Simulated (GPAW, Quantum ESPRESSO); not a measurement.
**Pd L₃-edge XANES of LiPd (P-6m2)**

Aim: the near-edge shape at the Pd L₃ edge of LiPd (P-6m2), and what the core hole does to it.

Main program and level: GPAW 26.7.0; X-ray absorption from dipole matrix elements to empty bands, plane-wave PAW LDA.

Report form: the programs' logs are mostly left out.

## Step 1: Starting point

Symmetry: P-6m2, No. 187, hexagonal system. Conventional cell: a = 2.767 Å, b = 2.767 Å, c = 4.131 Å, α = 90.00°, β = 90.00°, γ = 120.00°. Nearest to Pd lie 6 Li at 2.61 Å and 6 Pd at 2.77 Å. Nearest to Li lie 6 Pd at 2.61 Å and 6 Li at 2.77 Å. Farther neighbours are not listed.

Structure file:

```xyz
2
Lattice="2.7673 0.0000 0.0000 -1.3837 2.3966 0.0000 0.0000 0.0000 4.1306" Properties=species:S:1:pos:R:3 pbc="T T T"
Pd    0.0000    1.5977    2.0653
Li    0.0000    0.0000    0.0000
```

## Step 2: Ground state of the crystal

A plain self-consistent run shows whether there is a gap, which decides the set-up of the core-hole run.

File scf.py:

```python
import numpy as np
from ase import Atoms
from ase.parallel import parprint, paropen
from gpaw import GPAW, PW, FermiDirac, Mixer, MixerDif, setup_paths
from gpaw.test import gen
setup_paths.insert(0, '.')
gen('Pd', name='nch2p', xcname='LDA', corehole=(2, 1, 0), write_xml=True)
from gpaw.mpi import world
world.barrier()

atoms = Atoms('PdLi',
    cell=[[2.7673, 0, 0],
     [-1.38365, 2.3965521, 0],
     [0, 0, 4.1306]],
    scaled_positions=[[0.33333333, 0.66666667, 0.5],
     [0, 0, 0]],
    pbc=True)
atoms.calc = calc = GPAW(legacy_gpaw=True, mode=PW(500), xc='LDA', setups={0: 'nch2p'},
    kpts={'size': (10, 10, 6), 'gamma': True}, occupations=FermiDirac(0.05),
    charge=0, mixer=Mixer(0.1, 5, 50), maxiter=150,
    convergence={'density': 0.0001}, txt='scf.txt')
energy = atoms.get_potential_energy() + calc.get_reference_energy()
ef = calc.get_fermi_level()
out = dict(energy=energy, fermi=ef, forces=atoms.get_forces().tolist())
parprint(f'all-electron energy {energy:.4f} eV, Fermi level {ef:.4f} eV')
ev = np.array([[calc.get_eigenvalues(k, s) for k in range(len(calc.get_ibz_k_points()))] for s in range(calc.get_number_of_spins())])
out['homo'], out['lumo'], out['counts'] = ev[ev < ef].max(), ev[ev > ef].min(), sorted(set((ev < ef).sum((0, 2)).tolist()))
out['filled'] = (ev[:, 0] < ef).sum(1).tolist()
import json
with paropen('out.json', 'w') as f:
    json.dump(out, f)
```

Launch:

```sh
> OMP_NUM_THREADS=1 mpirun -n 4 gpaw python scf.py
```

The mesh shows no gap, so the system is treated as a metal and the core electron is put at the Fermi level (neutral cell).

## Step 3: Spectrum without a core hole, Pd atom 1

Without a hole the spectrum is the empty density of states of the right symmetry on the absorber, weighted by matrix elements. It needs only the small cell and serves as the baseline. The data set with a hole of occupation 0 only carries the core orbital.

The absorber has 6 Li at 2.61 Å and 6 Pd at 2.77 Å (anticuboctahedral, as in hcp, site symmetry -6m2).

File xas.py:

```python
import numpy as np
from ase import Atoms
from ase.parallel import parprint, paropen
from gpaw import GPAW, PW, FermiDirac, Mixer, MixerDif, setup_paths
from gpaw.test import gen
setup_paths.insert(0, '.')
gen('Pd', name='nch2p', xcname='LDA', corehole=(2, 1, 0), write_xml=True)
from gpaw.mpi import world
world.barrier()

atoms = Atoms('PdLi',
    cell=[[2.7673, 0, 0],
     [-1.38365, 2.3965521, 0],
     [0, 0, 4.1306]],
    scaled_positions=[[0.33333333, 0.66666667, 0.5],
     [0, 0, 0]],
    pbc=True)
atoms.calc = calc = GPAW(legacy_gpaw=True, mode=PW(500), xc='LDA', setups={0: 'nch2p'},
    kpts={'size': (14, 14, 8), 'gamma': True}, occupations=FermiDirac(0.1),
    charge=0, mixer=Mixer(0.1, 5, 50), maxiter=150,
    convergence={'density': 0.0001}, txt='scf.txt')
energy = atoms.get_potential_energy() + calc.get_reference_energy()
ef = calc.get_fermi_level()
out = dict(energy=energy, fermi=ef, forces=atoms.get_forces().tolist())
parprint(f'all-electron energy {energy:.4f} eV, Fermi level {ef:.4f} eV')
ev = np.array([[calc.get_eigenvalues(k, s) for k in range(len(calc.get_ibz_k_points()))] for s in range(calc.get_number_of_spins())])
out['homo'], out['lumo'], out['counts'] = ev[ev < ef].max(), ev[ev > ef].min(), sorted(set((ev < ef).sum((0, 2)).tolist()))
out['filled'] = (ev[:, 0] < ef).sum(1).tolist()

from ase.units import Ha
from gpaw.xas import dipole_matrix_elements
nb = int(calc.get_number_of_electrons() / 2) + 25
top = nb
nscf = calc.fixed_density(kpts={'size': (13, 13, 8), 'gamma': True},
    convergence={'eigenstates': 1.0}, txt='nscf.txt')
nscf.diagonalize_full_hamiltonian(nbands=nb)
cell = atoms.cell.array
ops = [cell.T @ U.T @ np.linalg.inv(cell.T) for U in nscf.wfs.kd.symmetry.op_scc]
E = np.arange(-25, 34, 0.1)
fwhm = np.interp(E, [4, 25], [2.25, 3.5])
Y, X, zero, highest = 0, 0, 1e9, 1e9
for spin in range(nscf.get_number_of_spins()):
    wfs = nscf.wfs
    A = dipole_matrix_elements(wfs.setups[0])
    eps = np.zeros((wfs.kd.nibzkpts, nb))
    d = np.zeros((3, A.shape[1], wfs.kd.nibzkpts, nb), complex)
    for kpt in wfs.kpt_u:
        if kpt.s == spin and 0 in kpt.P_ani:
            eps[kpt.k] = kpt.eps_n * Ha
            d[:, :, kpt.k] = (kpt.weight * wfs.nspins / 2) ** 0.5 * np.inner(A, kpt.P_ani[0])
    world.sum(eps)
    world.sum(d)
    T = np.einsum('amkn,bmkn->abkn', d, d.conj()).real
    T = sum(np.einsum('ai,ijkn,bj->abkn', R, T, R) for R in ops) / len(ops)
    empty = eps > ef
    zero, highest = min(zero, eps[empty].min()), min(highest, eps[:, top - 1].min())
    lines = [(eps, T, empty)] if spin == 0 else lines + [(eps, T, empty)]
for eps, T, empty in lines:
    f = np.einsum('aakn->akn', T).reshape(3, -1)
    x = eps.ravel() - zero
    w = np.interp(x, E, fwhm) / 2.35482
    g = np.exp(-0.5 * ((E[:, None] - x) / w) ** 2) / (w * (2 * np.pi) ** 0.5)
    Y = Y + (f * empty.ravel()) @ g.T
    X = X + (f * ~empty.ravel()) @ g.T
out.update(E=E.round(2).tolist(), xas=Y.tolist(), xes=X.tolist(), zero=zero, valid=highest - zero, nk=len(eps), nb=nb)
for i in range(0, len(E), 10):
    parprint(f'{E[i]:7.2f}', *(f'{v:10.3e}' for v in Y[:, i]))
import json
with paropen('out.json', 'w') as f:
    json.dump(out, f)
```

Launch:

```sh
> OMP_NUM_THREADS=1 mpirun -n 4 gpaw python xas.py
```

The Pd L₃ spectrum, Pd atom 1, no core hole (energy from the lowest empty level; intensity scaled to a mean of 1 over the first 20 eV; polarised curves are means over the symmetry-equivalent atoms):

```csv
E (eV),isotropic,ε ⊥ c,ε ∥ c
-2.00,0.03,0.04,0.02
-1.25,0.16,0.18,0.11
-0.50,0.50,0.57,0.35
0.25,1.02,1.15,0.75
1.00,1.41,1.57,1.11
1.75,1.45,1.55,1.24
2.50,1.26,1.28,1.21
3.25,1.06,1.03,1.14
4.00,0.89,0.82,1.03
4.75,0.72,0.66,0.85
5.50,0.68,0.64,0.75
6.25,0.82,0.80,0.87
7.00,1.03,0.98,1.12
7.75,1.11,1.03,1.27
8.50,1.06,0.97,1.26
9.25,0.99,0.91,1.16
10.00,1.00,0.95,1.12
10.75,1.11,1.07,1.18
11.50,1.22,1.19,1.28
12.25,1.23,1.19,1.29
13.00,1.13,1.10,1.20
13.75,1.02,1.00,1.05
14.50,0.94,0.95,0.93
15.25,0.91,0.94,0.85
16.00,0.90,0.96,0.78
16.75,0.88,0.97,0.70
17.50,0.84,0.95,0.62
18.25,0.78,0.88,0.58
19.00,0.72,0.78,0.59
19.75,0.68,0.70,0.63
20.50,0.67,0.66,0.69
21.25,0.69,0.67,0.73
22.00,0.69,0.68,0.73
22.75,0.69,0.68,0.70
23.50,0.69,0.69,0.69
24.25,0.72,0.72,0.73
25.00,0.78,0.77,0.80
25.75,0.85,0.84,0.87
26.50,0.91,0.90,0.92
27.25,0.94,0.94,0.94
28.00,0.95,0.96,0.94
28.75,0.94,0.95,0.93
29.50,0.93,0.94,0.92
30.25,0.94,0.94,0.94
31.00,0.97,0.96,0.98
31.75,1.01,1.00,1.04
```

Main maxima below 30 eV (height): 1.4 eV (1.48), 7.8 eV (1.11), 12.0 eV (1.24) and 28.0 eV (0.95). At an L edge the dipole rule selects empty d (and weakly s) states on the absorber, and the strong line at the onset measures the empty part of its d band.

The same matrix elements for filled bands give the Pd L₃ emission of Pd atom 1 (ground-state approximation; energy from the lowest empty level, largest value 1):

```csv
E (eV),emission
-24.00,0.00
-23.25,0.00
-22.50,0.00
-21.75,0.00
-21.00,0.00
-20.25,0.00
-19.50,0.00
-18.75,0.00
-18.00,0.00
-17.25,0.00
-16.50,0.00
-15.75,0.00
-15.00,0.00
-14.25,0.00
-13.50,0.00
-12.75,0.00
-12.00,0.00
-11.25,0.00
-10.50,0.00
-9.75,0.00
-9.00,0.00
-8.25,0.00
-7.50,0.00
-6.75,0.01
-6.00,0.05
-5.25,0.17
-4.50,0.40
-3.75,0.69
-3.00,0.92
-2.25,1.00
-1.50,0.85
-0.75,0.55
0.00,0.26
0.75,0.09
1.50,0.02
2.25,0.00
3.00,0.00
```

Emission maxima: -2.4 eV (1.00).

## Step 4: Reference energy of the supercell

The photon energy needs a difference of total energies, so the cell and mesh of the coming hole run are first run without a hole.

Edit scf.py of step 2 so:

```diff
@@ -10,11 +10,25 @@
 
-atoms = Atoms('PdLi',
-    cell=[[2.7673, 0, 0],
-     [-1.38365, 2.3965521, 0],
-     [0, 0, 4.1306]],
-    scaled_positions=[[0.33333333, 0.66666667, 0.5],
-     [0, 0, 0]],
+atoms = Atoms('Pd8Li8',
+    cell=[[0, -4.7931042, -4.1306],
+     [0, 4.7931042, -4.1306],
+     [5.5346, 0, 4.1306]],
+    scaled_positions=[[0.58333333, 0.91666667, 0],
+     [0.08333333, 0.41666667, 0],
+     [0.83333333, 0.16666667, 0.5],
+     [0.45833333, 0.29166667, 0.25],
+     [0.20833333, 0.04166667, 0.75],
+     [0.33333333, 0.66666667, 0.5],
+     [0.95833333, 0.79166667, 0.25],
+     [0.70833333, 0.54166667, 0.75],
+     [0, 0, 0],
+     [0.5, 0.5, 0],
+     [0.25, 0.25, 0.5],
+     [0.875, 0.375, 0.25],
+     [0.625, 0.125, 0.75],
+     [0.75, 0.75, 0.5],
+     [0.375, 0.875, 0.25],
+     [0.125, 0.625, 0.75]],
     pbc=True)
 atoms.calc = calc = GPAW(legacy_gpaw=True, mode=PW(500), xc='LDA', setups={0: 'nch2p'},
-    kpts={'size': (10, 10, 6), 'gamma': True}, occupations=FermiDirac(0.05),
+    kpts={'size': (5, 5, 5), 'gamma': True}, occupations=FermiDirac(0.1),
     charge=0, mixer=Mixer(0.1, 5, 50), maxiter=150,
```

Launch:

```sh
> OMP_NUM_THREADS=1 mpirun -n 4 gpaw python scf.py
```

Reference energy: -1098446.154 eV with the cores included.

## Step 5: Spectrum with XCH, Pd atom 1

The holes are 6.3 Å apart. In GPAW the data set carries the hole's charge, so charge=0 means a charged cell and charge=-1 a neutral one. The excited electron is kept in the cell, where it fills the lowest empty states and screens the hole. After the field has converged, empty bands are computed with the density fixed and the dipole matrix elements are summed.

Edit xas.py of step 3 so:

```diff
@@ -6,3 +6,3 @@
 setup_paths.insert(0, '.')
-gen('Pd', name='nch2p', xcname='LDA', corehole=(2, 1, 0), write_xml=True)
+gen('Pd', name='fch2p', xcname='LDA', corehole=(2, 1, 1), write_xml=True)
 from gpaw.mpi import world
@@ -10,12 +10,26 @@
 
-atoms = Atoms('PdLi',
-    cell=[[2.7673, 0, 0],
-     [-1.38365, 2.3965521, 0],
-     [0, 0, 4.1306]],
-    scaled_positions=[[0.33333333, 0.66666667, 0.5],
-     [0, 0, 0]],
+atoms = Atoms('Pd8Li8',
+    cell=[[0, -4.7931042, -4.1306],
+     [0, 4.7931042, -4.1306],
+     [5.5346, 0, 4.1306]],
+    scaled_positions=[[0.58333333, 0.91666667, 0],
+     [0.08333333, 0.41666667, 0],
+     [0.83333333, 0.16666667, 0.5],
+     [0.45833333, 0.29166667, 0.25],
+     [0.20833333, 0.04166667, 0.75],
+     [0.33333333, 0.66666667, 0.5],
+     [0.95833333, 0.79166667, 0.25],
+     [0.70833333, 0.54166667, 0.75],
+     [0, 0, 0],
+     [0.5, 0.5, 0],
+     [0.25, 0.25, 0.5],
+     [0.875, 0.375, 0.25],
+     [0.625, 0.125, 0.75],
+     [0.75, 0.75, 0.5],
+     [0.375, 0.875, 0.25],
+     [0.125, 0.625, 0.75]],
     pbc=True)
-atoms.calc = calc = GPAW(legacy_gpaw=True, mode=PW(500), xc='LDA', setups={0: 'nch2p'},
-    kpts={'size': (14, 14, 8), 'gamma': True}, occupations=FermiDirac(0.1),
-    charge=0, mixer=Mixer(0.1, 5, 50), maxiter=150,
+atoms.calc = calc = GPAW(legacy_gpaw=True, mode=PW(500), xc='LDA', setups={0: 'fch2p'},
+    kpts={'size': (5, 5, 5), 'gamma': True}, occupations=FermiDirac(0.1),
+    charge=-1, mixer=Mixer(0.1, 5, 50), maxiter=150,
     convergence={'density': 0.0001}, txt='scf.txt')
@@ -31,10 +45,9 @@
 from gpaw.xas import dipole_matrix_elements
-nb = int(calc.get_number_of_electrons() / 2) + 25
-top = nb
-nscf = calc.fixed_density(kpts={'size': (13, 13, 8), 'gamma': True},
-    convergence={'eigenstates': 1.0}, txt='nscf.txt')
-nscf.diagonalize_full_hamiltonian(nbands=nb)
+nb = int(calc.get_number_of_electrons() / 2) + 173
+top, nb = nb, nb + 8 + nb // 12
+nscf = calc.fixed_density(kpts={'size': (6, 6, 6), 'gamma': True}, nbands=nb,
+    convergence={'bands': top, 'eigenstates': 1e-5}, maxiter=60, txt='nscf.txt')
 cell = atoms.cell.array
 ops = [cell.T @ U.T @ np.linalg.inv(cell.T) for U in nscf.wfs.kd.symmetry.op_scc]
-E = np.arange(-25, 34, 0.1)
+E = np.arange(-6, 34, 0.1)
 fwhm = np.interp(E, [4, 25], [2.25, 3.5])
```

Launch:

```sh
> OMP_NUM_THREADS=1 mpirun -n 4 gpaw python xas.py
```

The Pd L₃ spectrum, Pd atom 1, excited-electron core hole (neutral cell) (energy from the lowest empty level; intensity scaled to a mean of 1 over the first 20 eV; polarised curves are means over the symmetry-equivalent atoms):

```csv
E (eV),isotropic,ε ⊥ c,ε ∥ c
-2.0,0.02,0.02,0.01
-1.0,0.16,0.18,0.12
0.0,0.54,0.59,0.45
1.0,0.89,0.93,0.82
2.0,0.93,0.92,0.96
3.0,0.86,0.79,1.00
4.0,0.74,0.65,0.91
5.0,0.65,0.59,0.76
6.0,0.86,0.82,0.95
7.0,1.15,1.07,1.30
8.0,1.18,1.08,1.38
9.0,1.11,1.03,1.27
10.0,1.18,1.14,1.28
11.0,1.36,1.33,1.42
12.0,1.37,1.34,1.43
13.0,1.18,1.16,1.21
14.0,1.04,1.05,1.00
15.0,1.01,1.06,0.90
16.0,1.01,1.11,0.82
17.0,0.98,1.11,0.73
18.0,0.91,1.02,0.68
19.0,0.83,0.88,0.73
20.0,0.81,0.79,0.83
21.0,0.83,0.80,0.90
22.0,0.84,0.82,0.89
23.0,0.84,0.83,0.86
24.0,0.90,0.89,0.92
25.0,1.01,0.99,1.04
26.0,1.11,1.10,1.14
27.0,1.16,1.16,1.16
28.0,1.14,1.15,1.13
29.0,1.11,1.12,1.11
30.0,1.13,1.12,1.15
31.0,1.21,1.18,1.27
32.0,1.27,1.22,1.36
```

Main maxima below 30 eV (height): 1.6 eV (0.95), 7.6 eV (1.20), 11.6 eV (1.40) and 27.2 eV (1.16). At an L edge the dipole rule selects empty d (and weakly s) states on the absorber.

## Step 6: What the core hole does

Both curves are counted from their own zero, so only the shift of weight within the empty states shows.

```csv
E (eV),no hole,XCH
-2.0,0.03,0.02
-1.0,0.24,0.16
0.0,0.84,0.54
1.0,1.41,0.89
2.0,1.40,0.93
3.0,1.12,0.86
4.0,0.89,0.74
5.0,0.69,0.65
6.0,0.76,0.86
7.0,1.03,1.15
8.0,1.10,1.18
9.0,1.01,1.11
10.0,1.00,1.18
11.0,1.15,1.36
12.0,1.24,1.37
13.0,1.13,1.18
14.0,0.99,1.04
15.0,0.92,1.01
16.0,0.90,1.01
17.0,0.87,0.98
18.0,0.80,0.91
19.0,0.72,0.83
20.0,0.67,0.81
21.0,0.68,0.83
22.0,0.69,0.84
23.0,0.69,0.84
24.0,0.71,0.90
25.0,0.78,1.01
26.0,0.87,1.11
27.0,0.93,1.16
28.0,0.95,1.14
29.0,0.94,1.11
30.0,0.93,1.13
31.0,0.97,1.21
32.0,1.02,1.27
```

With each curve scaled to its own mean, the area from −2 to 6 eV with the hole is 5.2 against 7.0, and the centre of weight from −1 to 20 eV moves by +0.9 eV (first and strongest maxima below 20 eV: 1.4 eV (1.48), 7.8 eV (1.11) and 12.0 eV (1.24) without the hole, 1.6 eV (0.95), 7.6 eV (1.20) and 11.6 eV (1.40) with it): the near-edge weight falls against the higher-lying part.

## Step 7: Runs not followed above

These runs aren't followed: redraws of a spectrum that repeat one shown, runs with a planted fault or a state judged unsound, or a program's part that gave no sound spectrum.

| program | step | status | elapsed |
| --- | --- | --- | --- |
| Quantum ESPRESSO | ground state | crashed | 5.3 s |

## Step 8: Results

| Item | Value |
| --- | --- |
| absorber and edge | Pd L₃, atom 1 of the ground-state input (counted from 1) |
| surroundings | 6 Li at 2.61 Å and 6 Pd at 2.77 Å (anticuboctahedral, as in hcp, site symmetry -6m2) |
| highest intensity below 24 eV | 11.6 eV above the zero, height 1.40 |

In words: The Pd L₃ edge of atom 1, with 6 Li at 2.61 Å and 6 Pd at 2.77 Å (anticuboctahedral, as in hcp, site symmetry -6m2), has its highest intensity of the first 24 eV at 11.6 eV above the zero, 1.4 times the mean level of the first 20 eV (Gaussian full width 2.25 eV up to 4 eV, rising linearly to 3.5 eV at 25 eV). With each curve scaled to its own mean, the area from −2 to 6 eV with the hole is 5.2 against 7.0, and the centre of weight from −1 to 20 eV moves by +0.9 eV (first and strongest maxima below 20 eV: 1.4 eV (1.48), 7.8 eV (1.11) and 12.0 eV (1.24) without the hole, 1.6 eV (0.95), 7.6 eV (1.20) and 11.6 eV (1.40) with it): the near-edge weight falls against the higher-lying part. At the Pd L₃ edge of atom 1 polarisation matters most near 17.2 eV, where the curves differ by 0.4 on this scale. The same cell was also set up in Quantum ESPRESSO; that part failed, was judged unsound or used a data set known to give false states; its runs are listed without their results. 1 further run of this session is left out of this account as redundant. Only the L₃ part is meant: spin–orbit coupling of the core level isn't computed and the L₂ copy isn't added. The script folds with a Gaussian, whereas the core hole's own line is a Lorentzian, so the onset is too steep and the first peak too high. The holes are only 6.3 Å apart, so the shape is probably not converged with cell size; no larger cell was run here. The structure is a published determination, not relaxed.

[Logs are printed without paths, hosts, clocks, repeated set-up lines and the standing remarks that a program may print on its own settings, such as how far it seeks lower states.]

[Hosts, paths, dates, database ids (printed as entryN), source tags and the programs' standing remarks are cut or masked in the printed files.]

[Lists of maxima count a maximum above −3 eV only where it reaches 4 % of the highest in the window and stands out from its surroundings by 2 % of it (1.5 % where it reaches 55 %); shoulders and weaker maxima are passed over, and of the rest the first, up to two pre-edge ones and the few strongest are named.]

[This study's Quantum ESPRESSO runs used version 7.5.]
